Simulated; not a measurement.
The crystal is Sr2GaSbO6 (I4/m).

It takes space group I4/m (No. 87, tetragonal). The conventional cell has a = 5.595 Å, b = 5.595 Å, c = 8.106 Å, α = 90.00°, β = 90.00°, γ = 90.00°. Nearest to Sr lie 12 O at 2.61 to 3.07 Å. Nearest to Ga lie 6 O at 2.00 to 2.04 Å. Nearest to Sb lie 6 O at 2.01 Å. Nearest to O lie 1 Ga at 2.00 Å and 1 Sb at 2.01 Å and 4 Sr at 2.61 to 3.07 Å. Nearest to O lie 1 Sb at 2.01 Å and 1 Ga at 2.04 Å and 4 Sr at 2.80 Å. Farther neighbours and most contacts between anions are not listed.

```xyz
10
Lattice="-2.7973 2.7973 4.0530 2.7973 -2.7973 4.0530 2.7973 2.7973 -4.0530" Properties=species:S:1:pos:R:3 pbc="T T T"
Sr    0.0000    2.7973    2.0265
Sr    2.7973    0.0000    2.0265
Ga    0.0000    0.0000    0.0000
Sb    0.0000    0.0000    4.0530
O     1.1671    1.6333    4.0530
O     1.6333   -1.1671    4.0530
O     1.1640    3.9644    0.0000
O     1.6302    1.1640    0.0000
O     0.0000    0.0000    6.0625
O     0.0000    0.0000    2.0435
```

The cell and positions are those that the Materials Project relaxed with its own functionals (PBE, PBE+U or r2SCAN), kept fixed. At the settings of the band run the largest force is still 0.06 eV/Å. Spin-orbit coupling is left out unless a run names it.

Gaps computed with an electronic-structure code without a self-energy: LDA 1.21 eV and PBE0 3.54 eV. The mean ε∞ by LDA perturbation theory is 4.73.

**Question.** Estimate the G0W0@LDA gap with 4×4×4 mesh, 582 empty bands, screening to 160 eV, PAW set soft_1 files.

About 2.71 eV: on its mesh the run moves the gap from 1.21 eV by +1.50 eV. A band edge moves to another state on the way. Among the scalar-relativistic levels given, PBE0 is nearest (+0.83 eV). One-shot corrections scale roughly with one over ε∞, here 0.21. Bands and cutoff are finite, so the gap is not at the basis limit. The miss can reach some tenths of an eV and take either sign; the mesh is an error of its own. The many-body steps are scalar-relativistic: spin-orbit coupling is not in them.

Wall times in the study that this comes from, which may hold more runs than are used here (Sr2GaSbO6, 10 atoms, cutoff 420 eV), all on 1 × NVIDIA H100 80GB HBM3 (shared by up to 6 runs) with 2 threads of AMD EPYC 7R13 (Zen 3), shared host:

| run | level | k-mesh | empty bands | screening cutoff | frequencies | wall time |
| --- | --- | --- | --- | --- | --- | --- |
| SCF and bands | LDA | 6×6×6 | – | – | – | 11 s |
| G0W0 | LDA | 4×4×4 | 582 | 160 eV | contour deformation | 44 s |
| dielectric response | LDA | 6×6×6 | – | – | – | 2.2 min |
| SCF and bands | PBE0 | 4×4×4 | – | – | – | 50 s |

[Paths, hosts, dates, memory and timing lines, banners, echoed tables and standing remarks are left out of the program output.]

[Logs are printed without paths, hosts, clocks, repeated set-up lines and the standing remarks that a program may print on its own settings, such as how far it seeks lower states.]

[Runs of the session that timed out or met a known fault of the program may be left out.]

[Cells called generated may have been cut or substituted from an entry of the Crystallography Open Database or the Materials Project.]

[Hosts, paths, dates, database ids (printed as entryN), source tags and the programs' standing remarks are cut or masked in the printed files.]
